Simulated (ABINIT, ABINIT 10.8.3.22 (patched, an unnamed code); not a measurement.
**Ca2Sn (Fm-3m): changed settings of a GW run in ABINIT**

Aim: change inputs of a GW run on Ca2Sn (Fm-3m) and see what moves.

Program: ABINIT 10.8.3.22 (patched build). Level of theory: PBEsol and many-body steps on it, plane waves. Results are calculated unless marked as measured.

**1. The structure**

The structure is cubic, space group Fm-3m (No. 225). The conventional cell has a = 7.561 Å, b = 7.561 Å, c = 7.561 Å, α = 90.00°, β = 90.00°, γ = 90.00°. Ca has 4 Sn at 3.27 Å nearest. Nearest to Sn lie 8 Ca at 3.27 Å. Farther neighbours are not listed.

Coordinates:

```cif
data_structure
_symmetry_space_group_name_H-M 'Fm-3m'
_symmetry_Int_Tables_number 225
_cell_length_a 7.5611
_cell_length_b 7.5611
_cell_length_c 7.5611
_cell_angle_alpha 90.000
_cell_angle_beta 90.000
_cell_angle_gamma 90.000
_cell_volume 432.26
loop_
_atom_site_label
_atom_site_type_symbol
_atom_site_symmetry_multiplicity
_atom_site_Wyckoff_symbol
_atom_site_fract_x
_atom_site_fract_y
_atom_site_fract_z
_atom_site_occupancy
Ca1 Ca 8 c 0.25000 0.25000 0.75000 1
Sn1 Sn 4 a 0.00000 0.00000 0.00000 1
```

The cell and positions are those that the Materials Project relaxed with its own functionals (PBE, PBE+U or r2SCAN), kept fixed.

**2. Screening, 2×2×2 mesh, 88 bands, screening to 114.3 eV**

This step: ABINIT 10.8.3.22 (patched build); RPA screening on PBEsol, plane waves, norm-conserving pseudopotentials.

The RPA dielectric matrix is built and inverted for each q.

run.abi reads:

```
acell 3*1.0 Angstrom
rprim 
  0.000000000000 3.780530860000 3.780530860000
  3.780530860000 0.000000000000 3.780530860000
  3.780530860000 3.780530860000 0.000000000000
ntypat 2
znucl 20 50
natom 3
typat 1 1 2
xred 
  0.750000000000 0.750000000000 0.750000000000
  0.250000000000 0.250000000000 0.250000000000
  0.000000000000 0.000000000000 0.000000000000
pp_dirpath "pseudos"
pseudos "Ca.upf, Sn.upf"
ecut 32
ngkpt 2 2 2
nshiftk 1
shiftk 0 0 0
kptopt 1
chksymbreak 0
istwfk *1
occopt 1
irdwfk 1
optdriver 3
nband 88
ecuteps 4.2
inclvkb 2
awtr 1
symchi 1
indata_prefix "in"
outdata_prefix "out"
tmpdata_prefix "tmp"
```

The run is started by

```console
> abinit run.abi > log
```

The log of the run:

```text
.Version 10.8.3.22 of ABINIT. v10.8.2 released Aug 2026.

 Symmetries : space group Fm -3 m (#225); Bravais cF (face-center cubic)
[... echo of the input left out ...]
== DATASET  1 ==================================================================
-   mpi_nproc: 1, omp_nthreads: -1 (-1 if OMP is not activated)

--- !DatasetInfo
iteration_state: {dtset: 1, }
dimensions: {natom: 3, nkpt: 3, mband: 88, nsppol: 1, nspinor: 1, nspden: 1, mpw: 6346, }
cutoff_energies: {ecut:  32.0, pawecutdg:  -1.0, }
electrons: {nelect:   3.40000000E+01, charge:   0.00000000E+00, occopt:   1.00000000E+00, tsmear:   1.00000000E-02, }

 SCREENING: Calculation of the susceptibility and dielectric matrices

 Based on a program developped by R.W. Godby, V. Olevano, G. Onida, and L. Reining.
 Incorporated in ABINIT by V. Olevano, G.-M. Rignanese, and M. Torrent.
.Using double precision arithmetic ; gwpc =  8

[... cell and pseudopotentials left out ...]
--------------------------------------------------------------------------------

 ==== K-mesh for the wavefunctions ====
 Number of points in the irreducible wedge :     3
[... list of points left out ...]
 Together with 48 symmetry operations and time-reversal symmetry
 yields     8 points in the full Brillouin Zone.

 ==== Q-mesh for the screening function ====
 Number of points in the irreducible wedge :     3
[... list of points left out ...]
 Together with 48 symmetry operations and time-reversal symmetry
 yields     8 points in the full Brillouin Zone.

 setmesh: FFT mesh size selected  =    36x   36x   36
          total number of points  =        46656

 vcoul_init : cutoff-mode = AUXILIARY_FUNCTION
 q-points for optical limit:   1
     1)      0.000010    0.000020    0.000030

- screening: taking advantage of time-reversal symmetry
- Maximum band index for partially occupied states nbvw = 17
- Remaining bands to be divided among processors   nbcw = 71
- Number of bands treated by each node ~71

 Number of electrons calculated from density =   34.0000; Expected =   34.0000
 average of density, n =  0.046622
 r_s =    1.7236
 omega_plasma =   20.8282 [eV]

 calculating chi0 at frequencies [eV] :
  1    0.000000E+00    0.000000E+00
  2    0.000000E+00    2.082824E+01

--------------------------------------------------------------------------------
  q-point number  1        q = ( 0.000000, 0.000000, 0.000000) [r.l.u.]
--------------------------------------------------------------------------------
[... chi0 elements left out ...]
 For q-point:  0.000010 0.000020 0.000030
  dielectric constant =  46.3373
  dielectric constant without local fields =  59.8282

  Average fulfillment of the sum rule on Im[epsilon] for q-point    1 :     53.31  [%]
[... wings left out ...]
  q-point number  2        q = ( 0.500000, 0.000000, 0.000000) [r.l.u.]
--------------------------------------------------------------------------------
[... chi0 elements left out ...]
  Average fulfillment of the sum rule on Im[epsilon] for q-point    2 :     59.83  [%]

 [... 1 further q-points ...]
```

It took 23 s on 1 MPI rank of Arm Neoverse V1, shared host; peak memory 0.32 GiB.

Numbers from this step:

```yaml
eps_infinity_with_local_fields_on_this_mesh_along_the_program_s_q_direction: 46.34
the_same_without_local_fields: 59.83
plasma_frequency: 20.83 eV
plane_waves_in_the_screening_matrix: 307
```

Local fields lower ε∞ by 23 %. On a Γ-centred mesh this coarse the value itself is usually too large, while a short band sum pulls it down.

**3. Base**

The self-energy is evaluated for the states that the input lists, and the levels follow from it, in one-shot runs by the linearised quasiparticle equation.

This step: G0W0 on PBEsol, plane waves, norm-conserving pseudopotentials.

Changes to run.abi since step 2:

```diff
@@ -24,8 +24,19 @@
 irdwfk 1
-optdriver 3
+optdriver 4
 nband 88
+gwcalctyp 0
+ecutsigx 32
+symsigma 1
+nkptgw 3
+kptgw 
+  0.5000000000 0.0000000000 0.0000000000
+  0.5000000000 0.5000000000 0.0000000000
+  0.0000000000 0.0000000000 0.0000000000
+bdgw 
+  16 19
+  16 19
+  15 20
 ecuteps 4.2
-inclvkb 2
-awtr 1
-symchi 1
+irdscr 1
+ppmodel 1
 indata_prefix "in"
```

The run is started by

```console
> abinit run.abi > log
```

The log of the run:

```text
.Version 10.8.3.22 of ABINIT. v10.8.2 released Aug 2026.

 Symmetries : space group Fm -3 m (#225); Bravais cF (face-center cubic)
[... echo of the input left out ...]
== DATASET  1 ==================================================================
-   mpi_nproc: 1, omp_nthreads: -1 (-1 if OMP is not activated)

--- !DatasetInfo
iteration_state: {dtset: 1, }
dimensions: {natom: 3, nkpt: 3, mband: 88, nsppol: 1, nspinor: 1, nspden: 1, mpw: 6346, }
cutoff_energies: {ecut:  32.0, pawecutdg:  -1.0, }
electrons: {nelect:   3.40000000E+01, charge:   0.00000000E+00, occopt:   1.00000000E+00, tsmear:   1.00000000E-02, }

 SIGMA: Calculation of the GW corrections

 Based on a program developped by R.W. Godby, V. Olevano, G. Onida, and L. Reining.
 Incorporated in ABINIT by V. Olevano, G.-M. Rignanese, and M. Torrent.
.Using double precision arithmetic ; gwpc =  8

[... cell and pseudopotentials left out ...]
--------------------------------------------------------------------------------

 ==== K-mesh for the wavefunctions ====
 Number of points in the irreducible wedge :     3
[... list of points left out ...]
 Together with 48 symmetry operations and time-reversal symmetry
 yields     8 points in the full Brillouin Zone.

 ==== Q-mesh for screening function ====
 Number of points in the irreducible wedge :     3
[... list of points left out ...]
 Together with 48 symmetry operations and time-reversal symmetry
 yields     8 points in the full Brillouin Zone.

 vcoul_init : cutoff-mode = AUXILIARY_FUNCTION
 q-points for optical limit:   1
     1)      0.000010    0.000020    0.000030
 setmesh: FFT mesh size selected  =    54x   54x   54
          total number of points  =       157464

 Number of electrons calculated from density =   34.0000; Expected =   34.0000
 average of density, n =  0.046622
 r_s =    1.7236
 omega_plasma =   20.8282 [eV]

 === KS Band Gaps ===
  >>>> For spin  1
   Minimum direct gap =   0.6951 [eV], located at k-point      :   0.5000  0.5000  0.0000
   Fundamental gap    =   0.6314 [eV], Top of valence bands at :   0.5000  0.0000  0.0000
                                       Bottom of conduction at :   0.5000  0.5000  0.0000
 SIGMA fundamental parameters:
 PLASMON POLE MODEL  1
 number of plane-waves for SigmaX                 6231
 number of plane-waves for SigmaC and W            307
 number of plane-waves for wavefunctions          6231
 number of bands                                    88
 number of independent spin polarizations            1
 number of spinorial components                      1
 number of k-points in IBZ                           3
 number of q-points in IBZ                           3
 number of symmetry operations                      48
 number of k-points in BZ                            8
 number of q-points in BZ                            8
 number of frequencies for dSigma/dE                 9
 frequency step for dSigma/dE [eV]                0.25
 number of omega for Sigma on real axis              0
 max omega for Sigma on real axis  [eV]           0.00
 zcut for avoiding poles [eV]                     0.10

 EPSILON^-1 parameters (SCR file):
 dimension of the eps^-1 matrix on file            307
 dimension of the eps^-1 matrix used               307
 number of plane-waves for wavefunctions          6231
 number of bands                                    88
 number of q-points in IBZ                           3
 number of frequencies                               2
 number of real frequencies                          1
 number of imag frequencies                          1

 matrix elements of self-energy operator (all in [eV])

 Perturbative Calculation

--- !SelfEnergy_ee
iteration_state: {dtset: 1, }
kpoint     : [   0.500,    0.000,    0.000, ]
spin       : 1
KS_gap     :    2.299
QP_gap     :    3.309
Delta_QP_KS:    1.009
data: !SigmaeeData |
     Band     E0 <VxcDFT>   SigX SigC(E0)      Z dSigC/dE  Sig(E)    E-E0       E
       16   3.441 -10.359 -11.638   1.171   0.772  -0.296 -10.443  -0.084   3.358
       17   3.441 -10.359 -11.638   1.171   0.772  -0.296 -10.443  -0.084   3.358
       18   5.741 -10.260  -4.940  -4.095   0.756  -0.323  -9.334   0.926   6.667
       19   5.741 -10.260  -4.940  -4.095   0.756  -0.323  -9.334   0.926   6.667

--- !SelfEnergy_ee
iteration_state: {dtset: 1, }
kpoint     : [   0.500,    0.500,    0.000, ]
spin       : 1
KS_gap     :    0.695
QP_gap     :    1.425
Delta_QP_KS:    0.729
data: !SigmaeeData |
     Band     E0 <VxcDFT>   SigX SigC(E0)      Z dSigC/dE  Sig(E)    E-E0       E
       16   3.378  -9.815 -11.513   1.311   0.774  -0.292 -10.114  -0.299   3.078
       17   3.378  -9.815 -11.513   1.311   0.774  -0.292 -10.114  -0.299   3.078
[...]
--- !SelfEnergy_ee
iteration_state: {dtset: 1, }
kpoint     : [   0.000,    0.000,    0.000, ]
spin       : 1
KS_gap     :    1.830
QP_gap     :    2.157
Delta_QP_KS:    0.327
data: !SigmaeeData |
     Band     E0 <VxcDFT>   SigX SigC(E0)      Z dSigC/dE  Sig(E)    E-E0       E
[...]
18   5.065  -8.503  -4.506  -3.564   0.783  -0.277  -8.163   0.340   5.405
       19   5.329 -11.390  -5.593  -4.184   0.759  -0.318 -10.166   1.224   6.553
       20   5.329 -11.390  -5.593  -4.184   0.759  -0.318 -10.166   1.224   6.553

 New Fermi energy :        1.444393E-01 Ha ,    3.930393E+00 eV

 === QP Band Gaps ===
  >>>> For spin  1
   Minimum direct gap =   1.4246 [eV], located at k-point      :   0.5000  0.5000  0.0000
   Fundamental gap    =   1.1452 [eV], Top of valence bands at :   0.5000  0.0000  0.0000
                                       Bottom of conduction at :   0.5000  0.5000  0.0000

== END DATASET(S) ==============================================================
================================================================================

 -outvars: echo values of variables after computation  --------
           etotal      0.0000000000E+00
            nband          88
             nkpt           3
          spgroup         225
 [... the other variables as echoed above ...]

 Calculation completed.
```

Run time: 26 s. Hardware: 1 MPI rank; peak memory 0.34 GiB.

This step gave:

```yaml
g0w0_gap_on_the_points_computed: 1.145 eV
starting_gap_on_the_mesh: 0.6313 eV
k_of_the_valence_top: 0.5, 0, 0
k_of_the_conduction_bottom: 0.5, 0.5, 0
z_at_the_valence_top: 0.772
z_at_the_conduction_bottom: 0.781
least_direct_g0w0_gap_on_the_computed_points: 1.425 eV
```

The gap on the mesh goes from 0.63 eV to 1.15 eV, a correction of +0.51 eV.

**4. Fewer bands in the self-energy**

Changes to run.abi since step 3:

```diff
@@ -25,3 +25,3 @@
 optdriver 4
-nband 88
+nband 37
 gwcalctyp 0
```

The run is started by

```console
> abinit run.abi > log
```

The log of the run:

```text
.Version 10.8.3.22 of ABINIT. v10.8.2 released Aug 2026.

 Symmetries : space group Fm -3 m (#225); Bravais cF (face-center cubic)
[... echo of the input left out ...]
== DATASET  1 ==================================================================
-   mpi_nproc: 1, omp_nthreads: -1 (-1 if OMP is not activated)

--- !DatasetInfo
iteration_state: {dtset: 1, }
dimensions: {natom: 3, nkpt: 3, mband: 37, nsppol: 1, nspinor: 1, nspden: 1, mpw: 6346, }
cutoff_energies: {ecut:  32.0, pawecutdg:  -1.0, }
electrons: {nelect:   3.40000000E+01, charge:   0.00000000E+00, occopt:   1.00000000E+00, tsmear:   1.00000000E-02, }

 SIGMA: Calculation of the GW corrections

 Based on a program developped by R.W. Godby, V. Olevano, G. Onida, and L. Reining.
 Incorporated in ABINIT by V. Olevano, G.-M. Rignanese, and M. Torrent.
.Using double precision arithmetic ; gwpc =  8

[... cell and pseudopotentials left out ...]
--------------------------------------------------------------------------------

 ==== K-mesh for the wavefunctions ====
 Number of points in the irreducible wedge :     3
[... list of points left out ...]
 Together with 48 symmetry operations and time-reversal symmetry
 yields     8 points in the full Brillouin Zone.

 ==== Q-mesh for screening function ====
 Number of points in the irreducible wedge :     3
[... list of points left out ...]
 Together with 48 symmetry operations and time-reversal symmetry
 yields     8 points in the full Brillouin Zone.

 vcoul_init : cutoff-mode = AUXILIARY_FUNCTION
 q-points for optical limit:   1
     1)      0.000010    0.000020    0.000030
 setmesh: FFT mesh size selected  =    54x   54x   54
          total number of points  =       157464

 Number of electrons calculated from density =   34.0000; Expected =   34.0000
[...]
Perturbative Calculation

--- !SelfEnergy_ee
iteration_state: {dtset: 1, }
kpoint     : [   0.500,    0.000,    0.000, ]
spin       : 1
KS_gap     :    2.299
QP_gap     :    3.222
Delta_QP_KS:    0.923
data: !SigmaeeData |
     Band     E0 <VxcDFT>   SigX SigC(E0)      Z dSigC/dE  Sig(E)    E-E0       E
       16   3.441 -10.359 -11.638   1.947   0.784  -0.276  -9.836   0.524   3.965
       17   3.441 -10.359 -11.638   1.947   0.784  -0.276  -9.836   0.524   3.965
       18   5.741 -10.260  -4.940  -3.434   0.767  -0.303  -8.813   1.446   7.187
[...]
--- !SelfEnergy_ee
iteration_state: {dtset: 1, }
kpoint     : [   0.500,    0.500,    0.000, ]
spin       : 1
KS_gap     :    0.695
QP_gap     :    1.212
Delta_QP_KS:    0.517
data: !SigmaeeData |
     Band     E0 <VxcDFT>   SigX SigC(E0)      Z dSigC/dE  Sig(E)    E-E0       E
[...]
--- !SelfEnergy_ee
iteration_state: {dtset: 1, }
kpoint     : [   0.000,    0.000,    0.000, ]
spin       : 1
KS_gap     :    1.830
QP_gap     :    2.102
Delta_QP_KS:    0.272
data: !SigmaeeData |
     Band     E0 <VxcDFT>   SigX SigC(E0)      Z dSigC/dE  Sig(E)    E-E0       E
[...]
19   5.329 -11.390  -5.593  -3.541   0.769  -0.300  -9.655   1.735   7.064
       20   5.329 -11.390  -5.593  -3.541   0.769  -0.300  -9.655   1.735   7.064

 New Fermi energy :        1.628790E-01 Ha ,    4.432164E+00 eV

 === QP Band Gaps ===
  >>>> For spin  1
   Minimum direct gap =   1.2121 [eV], located at k-point      :   0.5000  0.5000  0.0000
   Fundamental gap    =   0.9344 [eV], Top of valence bands at :   0.5000  0.0000  0.0000
                                       Bottom of conduction at :   0.5000  0.5000  0.0000

== END DATASET(S) ==============================================================
================================================================================

 -outvars: echo values of variables after computation  --------
           etotal      0.0000000000E+00
            nband          37
             nkpt           3
          spgroup         225
 [... the other variables as echoed above ...]

 Calculation completed.
```

It took 14 s on 1 MPI rank; peak memory 0.31 GiB.

Numbers from this step:

| Quantity | Value |
| --- | --- |
| G0W0 gap on the points computed | 0.9340 eV |
| starting gap on the mesh | 0.6313 eV |
| k of the valence top | 0.5, 0, 0 |
| k of the conduction bottom | 0.5, 0.5, 0 |
| Z at the valence top | 0.784 |
| Z at the conduction bottom | 0.79 |
| least direct G0W0 gap on the computed points | 1.212 eV |

(Part 1 of 2 ends here.)

[Paths, hosts, dates, memory and timing lines, banners, echoed tables and standing remarks are left out of the program output.]

[Logs are printed without paths, hosts, clocks, repeated set-up lines and the standing remarks that a program may print on its own settings, such as how far it seeks lower states.]

[Runs of the session that timed out or met a known fault of the program may be left out.]

[Hosts, paths, dates, database ids (printed as entryN), source tags and the programs' standing remarks are cut or masked in the printed files.]

[G0W0 gaps are taken among the corrected bands and points alone; a level outside them can change the order at an edge.]

[Where the unnamed code stands beside ABINIT at settings called matched, ABINIT's density can come from a denser mesh and the files from another edition; pairs whose starting gaps differed by over 0.03 eV were left out, so agreement reads better than it is.]
